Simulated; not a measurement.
# F_i (8-fold void) (+1) in a 54-atom cell of LiF (Fm-3m), part 2 of 2

How does the lattice of LiF (Fm-3m) respond to F_i (8-fold void) at charge +1, and which states lie at the filling edge? The model is a cell of 54 host atoms with 1 F put in.

Plane-wave PAW DFT, PBEsol and r2SCAN; relaxation and single points of a defect supercell at fixed charge in a uniform background.

So far. Step 2 (Relaxing the atoms, PBEsol): After 80 cycles the residual stands at 1.7, against 1.2 at cycle 41 and a least value of 0.22. The cap of 80 cycles in the input ended the loop.

## 4. Levels and charges at this geometry

Level of this step: plane-wave PAW DFT, PBEsol; single point of a charged defect supercell on the structure relaxed with PBEsol; PAW set soft_1.

The relaxed structure is kept and the sampling changed to a 2×2×2 shifted mesh. This run also reports how far each state near the gap is spread.

The sampling is now a 2×2×2 shifted mesh.

qp1.point/input.yaml

```yaml
crystal:
  checkpoint: "../qp1.relax_smeared.run"
  host: checkpoint
total_charge: 1
basis:
  ecutwfc: 420
  xc_grid: 2
hamiltonian:
  xc: pbesol
  pseudopotentials: { kind: paw, paw: { folder: soft_1 }, xc_functional: pbe }
kpoints:
  mp_grid: { grid: [2, 2, 2], shift: [0.5, 0.5, 0.5] }
scf:
  occupations: { method: fermi_dirac, width: 0.01 }
  max_iter: 80
output:
  forces: true
  eigenvalues: true
  charged_corrections:
    epsilon: 2.09
    static_epsilon: 9.46
    defect_position: [0.083333, 0.75, 0.75]
  eigenstates: { localisation: true }
  populations: true
  band_densities: [{ bands: [v1, v1] }, { bands: [c1, c1] }]
  write_density: true
  write_potential: true
  volumetric_format: npy
  elf: true
checkpoint:
  read: "../qp1.relax_smeared.run"
  write: "../qp1.point.run"
  compress: false
  write_wavefunctions: false
  write_every: 100000
```

On the command line:

```sh
$ dft run input.yaml --threads 4 --pin off --max-ram 7536MiB --backend cpu --events-out ev --progress --plain --runs-dir out
```

Numbers of over 12 decimals in the logs are rounded to 6 here.

Log:

```text
[...]
crystal.checkpoint: the structure is that of <dir>, a `relax` run, at its step 20: its result, under pbesol at a charge of 1 e; 55 atoms read, 0 with a starting moment; crystal.structure_sha256 for this input is
[...]
Crystal: 55 atoms, lattice volume = 434.138 Å³
Basis set: ecut = 420 eV, 8441 PW (Γ), exchange–correlation on 120×120×120 points (8 copies of the dense FFT grid, shifted against one another)
Bands: 193, of which v1, the nominal top of the filled ones, is band 138 counted from 1 (137 counted from 0)
Symmetry: 1 space group operations
[...]
k-points: 4 of 8 (time reversal used)
[...]
Stability of the state it starts from, as read at its close in the unpolarized treatment: not read negative (Ritz values of 1 − χ₀K, real part plus size of imaginary part, from 1.0 to 1.1, by its mixing steps under no symmetry)
[...]
iter 1 solved again at ethr=3.45e-5 eV; its pass at ethr=3.10e-3 eV (dr2=9.52e-2 eV) is discarded
[...]
SCF iter   7: F=-27974.817332 eV  HF=-27974.817332 eV  |F-HF|=1.42e-8  |Δ(HF+E_count)|=   7.28e-8  Δρ=2.01e-6  dr2=2.15e-8  ethr=3.62e-11  ⟨swp⟩=17.5  Hψ=5630  notcnv=0
SCF 1 converged in 7 iterations: F = -27974.817332 eV  dr2 = 2.15e-8
[...]
SCF converged after 7 iterations
Free energy (F): -27974.817332 eV
[...]
Internal energy: -27974.817332 eV  (E = F + TS)
E sigma→0 (E₀):  -27974.817332 eV
Fermi energy:    1.493430 eV
[...]
--- Forces (eV/Å), atoms counted from 1 ---
  atom   1  Li     0.00950908     0.00077583     0.00399304
  atom   2  F     -0.00074646    -0.00483518     0.00499041
  [... 2 atoms left out ...]
  atom   5  Li    -0.01008182    -0.00143997     0.00470780
  [... 6 atoms left out ...]
  atom  12  F      0.00173748    -0.24616700     0.24568526
  atom  13  Li    -0.00868219     0.00417867    -0.00048928
  [... 2 atoms left out ...]
  atom  16  F      0.00144071     0.25606340    -0.25636546
  atom  17  Li     0.00264122     0.01331353     0.01489725
  atom  18  F     -0.00463849    -0.00027188    -0.00701844
  [... 16 atoms left out ...]
  atom  35  Li    -0.00341775    -0.01486302    -0.01267674
  [... 1 atom left out ...]
  atom  37  Li     0.01145597    -0.00174312     0.00059013
  [... 16 atoms left out ...]
  atom  54  F     -0.00190294     0.00345768    -0.00339914
  atom  55  F      0.00837789    -0.00675533     0.00409489
  max |Σ_I F_I| component: 2.45e-6 eV/Å
--- Charged-cell corrections in eV (Makov–Payne, q = +1.000 e, ε = 2.090 of the electrons, 9.460 with the ions) ---
[...]
E_corr1          = +1.314032  (monopole, q²α_M/2εL)
  F Makov-Payne    = n/a  (the rows are of the electrons' constant alone; dft place-levels tells what screens the charge)
[...]
--- Band table (eV) ---
[...]
[... further k-points left out ...]
--- Löwdin populations: 55 sites ---
  site symbol       q [e]
     0     Li      2.2178
     1      F      7.6307
  [... 2 atoms left out ...]
     4     Li      2.2161
  [... 6 atoms left out ...]
    11      F      7.3252
    12     Li      2.2160
  [... 2 atoms left out ...]
    15      F      7.3272
    16     Li      2.2123
    17      F      7.7164
  [... 16 atoms left out ...]
    34     Li      2.2123
  [... 1 atom left out ...]
    36     Li      2.2179
  [... 16 atoms left out ...]
    53      F      7.7160
    54      F      7.1301
  spilling = 0.005577 (of n_electrons = 276.000000)
--- Band densities, each state counted as filled ---
  window                                       electrons  max residual (eV)  cut levels
  bands: [v1, v1]                               2.000000             1.9e-9           0
  bands: [c1, c1]                               2.000000             2.7e-4           0
```

The job ended after 21 s (4 threads of AMD EPYC 7R13 (Zen 3), shared host; peak memory 1.9 GiB; 74 s of CPU time).

Under PBEsol at a 2×2×2 shifted mesh the largest force component on this structure is 0.26 eV/Å, so it isn't at rest in these settings.

From eigenstates.tsv, first k-point; energies on the run's zero. The participation number counts the atoms that a state is spread over, of 55; bands count from 0.

```csv
spin,band,energy (eV),occupation,participation,largest share on,share
both,132,1.073,2.00,21.1,F2,0.10
both,133,1.093,2.00,15.9,F36,0.10
both,134,1.114,2.00,15.0,F46,0.10
both,135,1.141,2.00,12.7,F24,0.10
both,136,1.173,2.00,20.9,F6,0.07
both,137,1.182,2.00,26.6,F42,0.05
both,138,2.078,0.00,3.8,F55,0.35
both,139,10.639,0.00,54.3,Li53,0.02
both,140,11.671,0.00,53.4,Li53,0.02
both,141,12.018,0.00,49.6,F10,0.03
both,142,12.061,0.00,43.6,F12,0.04
```

Under PBEsol at the first k-point of a 2×2×2 shifted mesh, the highest filled state is spread over 27 of 55 atoms, and the lowest empty one, 0.90 eV above it, is spread over 4 of 55 atoms.

Löwdin populations of the atoms near the centre, and their excess over far atoms of the same element, which can also hold differences between inequivalent host sites (the log counts sites from 0):

```csv
atom,distance from the centre (Å),electrons,excess
F55,0.99,7.130,-0.578
F54,1.78,7.716,0.008
F18,1.79,7.716,0.009
Li5,1.79,2.216,-0.002
Li13,1.81,2.216,-0.002
F16,2.00,7.327,-0.381
F12,2.02,7.325,-0.383
Li17,2.06,2.212,-0.005
```

Smooth density of the highest filled band in the ac plane at fractional y = 0.750, through the centre.

Values in units of 1e-2 Å⁻³, 13 rows by 16 columns, each cell a mean:
```
0.0 0.3 0.7 0.5 0.1 0.0 0.1 0.4 0.3 0.1 0.0 0.1 0.5 0.8 0.3 0.0
0.0 0.2 1.1 2.4 0.9 0.1 0.1 0.5 1.5 1.2 0.2 0.1 0.5 2.2 1.7 0.3
0.0 0.0 0.1 0.7 0.9 0.2 0.0 0.0 0.4 1.2 0.4 0.0 0.0 0.2 0.8 0.4
0.0 0.0 0.0 0.0 0.1 0.1 0.0 0.0 0.0 0.1 0.1 0.0 0.0 0.0 0.0 0.1
0.0 0.1 0.1 0.0 0.0 0.0 0.0 0.1 0.1 0.0 0.0 0.0 0.1 0.1 0.0 0.0
0.0 0.0 0.0 0.0 0.0 0.0 0.0 0.1 0.5 0.3 0.0 0.0 0.1 0.4 0.3 0.0
0.0 0.0 0.0 0.0 0.0 0.0 0.0 0.0 0.7 1.1 0.2 0.0 0.0 0.5 1.1 0.3
0.0 0.0 0.0 0.0 0.0 0.0 0.0 0.0 0.1 0.3 0.1 0.0 0.0 0.0 0.2 0.2
0.0 0.1 0.1 0.1 0.0 0.0 0.1 0.2 0.1 0.1 0.0 0.0 0.1 0.1 0.0 0.0
0.0 0.4 1.2 1.0 0.2 0.0 0.2 0.9 1.7 0.6 0.1 0.1 0.4 0.8 0.5 0.1
0.0 0.1 0.8 2.5 1.0 0.1 0.0 0.4 2.5 2.1 0.3 0.0 0.1 1.0 2.1 0.6
0.1 0.0 0.0 0.4 0.6 0.1 0.0 0.0 0.2 0.6 0.3 0.0 0.0 0.1 0.6 0.5
0.0 0.0 0.0 0.0 0.1 0.0 0.0 0.0 0.0 0.0 0.0 0.0 0.0 0.0 0.0 0.1
```
Columns run along a (8.5 Å), rows up along c (8.5 Å).

Smooth density of the lowest empty band in the ac plane at fractional y = 0.750, through the centre.

Values in Å⁻³, 13 rows by 16 columns, each cell a mean:
```
0.00 0.00 0.00 0.00 0.00 0.00 0.00 0.00 0.00 0.00 0.00 0.00 0.00 0.00 0.00 0.00
0.00 0.00 0.00 0.00 0.00 0.00 0.00 0.00 0.00 0.00 0.00 0.00 0.00 0.00 0.00 0.00
0.00 0.00 0.00 0.00 0.00 0.00 0.00 0.00 0.00 0.00 0.00 0.00 0.00 0.00 0.00 0.00
0.00 0.01 0.02 0.00 0.00 0.00 0.00 0.00 0.00 0.00 0.00 0.00 0.00 0.00 0.00 0.00
0.00 0.09 0.32 0.08 0.00 0.00 0.00 0.00 0.00 0.00 0.00 0.00 0.00 0.00 0.00 0.00
0.00 0.01 0.08 0.05 0.00 0.00 0.00 0.00 0.00 0.00 0.00 0.00 0.00 0.00 0.00 0.00
0.00 0.00 0.01 0.02 0.01 0.00 0.00 0.00 0.00 0.00 0.00 0.00 0.00 0.00 0.00 0.00
0.00 0.00 0.00 0.00 0.00 0.00 0.00 0.00 0.00 0.00 0.00 0.00 0.00 0.00 0.00 0.00
0.00 0.00 0.00 0.00 0.00 0.00 0.00 0.00 0.00 0.00 0.00 0.00 0.00 0.00 0.00 0.00
0.00 0.00 0.00 0.00 0.00 0.00 0.00 0.00 0.00 0.00 0.00 0.00 0.00 0.00 0.00 0.00
0.00 0.00 0.00 0.00 0.00 0.00 0.00 0.00 0.00 0.00 0.00 0.00 0.00 0.00 0.00 0.00
0.00 0.00 0.00 0.00 0.00 0.00 0.00 0.00 0.00 0.00 0.00 0.00 0.00 0.00 0.00 0.00
0.00 0.00 0.00 0.00 0.00 0.00 0.00 0.00 0.00 0.00 0.00 0.00 0.00 0.00 0.00 0.00
```
Columns run along a (8.5 Å), rows up along c (8.5 Å).

Valence density in the ac plane at fractional y = 0.750, through the centre. It is the smooth field of the valence electrons, not physical close to the nuclei.

Ten even steps from '_' (0.0 e/Å³) to '@' (1.9 e/Å³), each cell a mean:
```
..____....____....____....____::..__......____::
____..--==::..______..--==::________..====::____
____..==@@##::______..++@@##::______..**@@**::__
______::##@@==..______--%%@@==..______--@@%%--__
________::++--..______..--++--..______..--==--..
__________....____________....____________....__
__..--::..______________________________________
__::++##==..____..____________..____________..__
__..==@@##::____....__....____....____........__
____..==++::________..----::________..----::..__
______..--::..______..==%%**::______..++%%++::__
______..::::..________::##%%==..______--%%##--__
________..::..__________::==--..______..--==--..
__________________________....____________....__
________________________________________________
________________________________________________
______....____..______....____..______....____..
____..--==::________..--==::________..--==::____
____..++@@**::______..++@@##::______..++@@**::__
______--%%@@==..______--%%@@==..______--@@@@==..
______..--==--..______..::==--..______..--++--..
__________....____________....____________....__
________________________________________________
______________..______________..____________..::
```
Columns run along a (8.5 Å), rows up along c (8.5 Å).

## 5. Single point on the relaxed structure, r2SCAN

r2SCAN on the same structure is run to see how far the result rests on the functional, though not on the errors that semilocal functionals share; the sampling changes too, to one point at (¼, ¼, ¼), so differences hold both changes.

The sampling is now one point at (¼, ¼, ¼).

qp1.r2scan/input.yaml

```yaml
crystal:
  checkpoint: "../qp1.relax_smeared.run"
  host: checkpoint
total_charge: 1
basis:
  ecutwfc: 500
  xc_grid: 2
hamiltonian:
  xc: r2scan
  pseudopotentials: { kind: paw, paw: { folder: soft_1 } }
kpoints:
  mp_grid: { grid: [1, 1, 1], shift: [0.25, 0.25, 0.25] }
scf:
  occupations: { method: fermi_dirac, width: 0.01 }
  max_iter: 80
output:
  forces: true
  eigenvalues: true
  charged_corrections:
    epsilon: 2.09
    static_epsilon: 9.46
    defect_position: [0.083333, 0.75, 0.75]
checkpoint:
  write: "../qp1.r2scan.run"
  compress: false
  write_wavefunctions: false
  write_every: 100000
```

Log:

```text
[...]
Crystal: 55 atoms, lattice volume = 434.138 Å³
Basis set: ecut = 500 eV, 11017 PW (Γ), exchange–correlation on 128×128×128 points (8 copies of the dense FFT grid, shifted against one another)
Bands: 193, of which v1, the nominal top of the filled ones, is band 138 counted from 1 (137 counted from 0)
Symmetry: 1 space group operations
[...]
k-points: 1
[...]
SCF iter   1: F=—  HF=-28296.838385 eV  |F-HF|=—  |Δ(HF+E_count)|=         —  Δρ=8.38e-2  dr2=2.34e1  dr2_τ=1.06e0  ethr=3.10e-3  ⟨swp⟩=6.0  Hψ=836  notcnv=0  defer=21
[...]
SCF iter   3: F=—  HF=-28301.414899 eV  |F-HF|=—  |Δ(HF+E_count)|=    1.58e0  Δρ=2.96e-2  dr2=3.00e0  dr2_τ=1.65e-1  ethr=2.17e-3  ⟨swp⟩=3.0  Hψ=305  notcnv=0  defer=13
[...]
Fermi energy:    1.232398 eV
[...]
--- Forces (eV/Å), atoms counted from 1 ---
  atom   1  Li     0.00838191     0.00138780     0.00332148
  atom   2  F     -0.00180735    -0.00243155     0.00437019
  [... 2 atoms left out ...]
  atom   5  Li     0.00444431    -0.00721631     0.01028970
  [... 6 atoms left out ...]
  atom  12  F      0.00257172    -0.05639367     0.05544495
  atom  13  Li     0.00587419     0.01073315    -0.00491671
  [... 2 atoms left out ...]
  atom  16  F      0.00192120     0.06458694    -0.06470411
  atom  17  Li    -0.00050609     0.00152012     0.00332758
  atom  18  F     -0.02949421    -0.00695023    -0.01311877
  [... 16 atoms left out ...]
  atom  35  Li    -0.00038441    -0.00305242    -0.00058627
  [... 1 atom left out ...]
  atom  37  Li     0.01032197    -0.00166022     0.00216359
  [... 16 atoms left out ...]
  atom  54  F     -0.02860272     0.01387207     0.00600895
  atom  55  F      0.00876971    -0.00692009     0.00418348
  max |Σ_I F_I| component: 1.77e-2 eV/Å
[...]
E_corr1          = +1.314032  (monopole, q²α_M/2εL)
[...]
--- Band table (eV) ---
[...]
[key lines of the parts left out:]
SCF converged after 12 iterations
Free energy (F): -28301.340218 eV
```

The job ended after 13 s (4 threads; peak memory 1.1 GiB; 48 s of CPU time).

Under r2SCAN at one point at (¼, ¼, ¼) the largest force component on this structure is 0.06 eV/Å. Filled and empty levels lie 1.13 eV apart, against 0.83 eV under PBEsol at the same k-points.

From the caveats of place-levels on the PBEsol run of this state at a 2×2×2 shifted mesh, each cut to its opening words:

- charge +1: it parts from the run at its places by a charge that spreads by about 1.4 Å along one vector (1.2 Å or more is wide), by the spins about the atoms, where the [...]
- charge +1: its displacements don't fall off away from the defect: farther atoms stand 0.022 Å off the host's places

## 6. Summary of results

- charge: +1
- total moment: none, the run has no spin polarisation
- energy gained in the first finished relaxation of this state as set up: 5.65 eV, from the start as set up
- largest displacement from the places given at the start (PBEsol): 0.98 Å
- neighbours of F55 (PBEsol): F 1.75, F 1.75, Li 1.81, Li 1.81, F 2.48, F 2.49, F 2.49, F 2.49, Li 2.53, Li 2.53, Li 2.53, Li 2.53 Å
- highest filled state at the first k-point: spread over 27 of 55 atoms
- lowest empty state at the first k-point: 0.90 eV above it, spread over 4 of 55 atoms

What this shows: At charge +1 the cell relaxes by 5.65 eV from its start (a figure that depends in part on that start) in its first finished relaxation; after the last one (PBEsol) atoms stand up to 0.98 Å from the places given at the start; at the first k-point the highest filled state is spread over 27 of 55 atoms and the lowest empty one lies 0.90 eV above it. place-levels (PBEsol) holds charge +1 at 0 μB (lowest) and 2 μB (0.50 eV over the lowest), and puts (+1/0) at 0.60 eV above the valence top, with a gap of 9.06 eV. The energy fell by 5.653 eV from the randomly displaced start; against the sites as typed, F55 ends farthest off, by 0.98 Å, once the mean shift is taken out. F55 ends 0.99 Å from where it was put, so the defect's name tells the start alone. Under PBEsol at a 2×2×2 shifted mesh the largest force component on this structure is 0.26 eV/Å, so it isn't at rest in these settings. Against a neutral run at the same places, place-levels reads the difference in charge as wide (1.36 Å where it is widest against the cell, wide from 1.20 Å); the carrier so read can be that of either run. Fixed occupations did not converge here, and a width of 0.01 eV did. What this leaves open: the images are only 8.5 Å apart; PBEsol makes the gap too small and tends to spread out bound carriers; force components of up to 0.26 eV/Å remain in a run at the final settings.

[Logs are printed without paths, hosts, clocks, repeated set-up lines and the standing remarks that a program may print on its own settings, such as how far it seeks lower states.]

[Hosts, paths, dates, database ids (printed as entryN), source tags and the programs' standing remarks are cut or masked in the printed files.]

[A defect's name tells the site on which it was built; relaxed atoms can leave that site.]

[For some hosts the program warned that the k-mesh of the response run may be too coarse for force constants and the static dielectric constant; such warnings are not shown here.]
